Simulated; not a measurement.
The compound is SrCoO3 (Pm-3m).

It takes space group Pm-3m (No. 221, cubic). The conventional cell has a = 3.829 Å, b = 3.829 Å, c = 3.829 Å, α = 90.00°, β = 90.00°, γ = 90.00°. Nearest to Sr lie 12 O at 2.71 Å. Nearest to Co lie 6 O at 1.91 Å. Nearest to O lie 2 Co at 1.91 Å and 4 Sr at 2.71 Å. Farther neighbours and most contacts between anions are not listed.

```
Sr Co O
1.0
     0.00000    0.00000   -3.82890
     0.00000   -3.82890    0.00000
    -3.82890    0.00000    0.00000
Sr Co O
1 1 3
Cartesian
  0.0000 0.0000 0.0000
  -1.9144 -1.9144 -1.9144
  0.0000 -1.9144 -1.9144
  -1.9144 -1.9144 0.0000
  -1.9144 0.0000 -1.9144
```

The cell and positions come from the Crystallography Open Database and are kept as given unless a step says otherwise. The program's search for lower electronic states was switched off, so nothing shows that the state found is the lowest. PAW set soft_2, made with PBE.

A constrained-RPA run (non-magnetic LDA; Co d + anion p, bands v12 to c2, 4×4×4 mesh, medium accuracy) builds 14 functions on bands 10 eV wide, with 23.0 electrons in the window. The bare on-site interaction is 26.0 eV and the bare J 0.92 eV.

**Question.** Estimate U, U′ and J.

On the Co d shell, U = 11.42 eV (44 % of the bare value), U′ = 9.87 eV, J = 0.78 eV.

The parent state is non-magnetic and the interaction static (zero frequency); U depends on the window and the orbitals, so it belongs to this model alone. A window that holds the anion p bands defines a model with explicit ligands; its U belongs to that model and is not the U of DFT+U.

Measured cost: 2.4 min on 4 threads of Intel Xeon Platinum 8259CL at 2.50GHz (Skylake/Cascade Lake), shared host (SCF and constrained RPA, LDA, SrCoO3, 5 atoms, k-mesh 6×6×6, cutoff 420 eV, screening k-mesh 4×4×4).

[Paths, hosts, dates, memory and timing lines, banners, echoed tables and standing remarks are left out of the program output.]

[Logs are printed without paths, hosts, clocks, repeated set-up lines and the standing remarks that a program may print on its own settings, such as how far it seeks lower states.]

[Runs of the session that timed out or met a known fault of the program may be left out.]

[Hosts, paths, dates, database ids (printed as entryN), source tags and the programs' standing remarks are cut or masked in the printed files.]
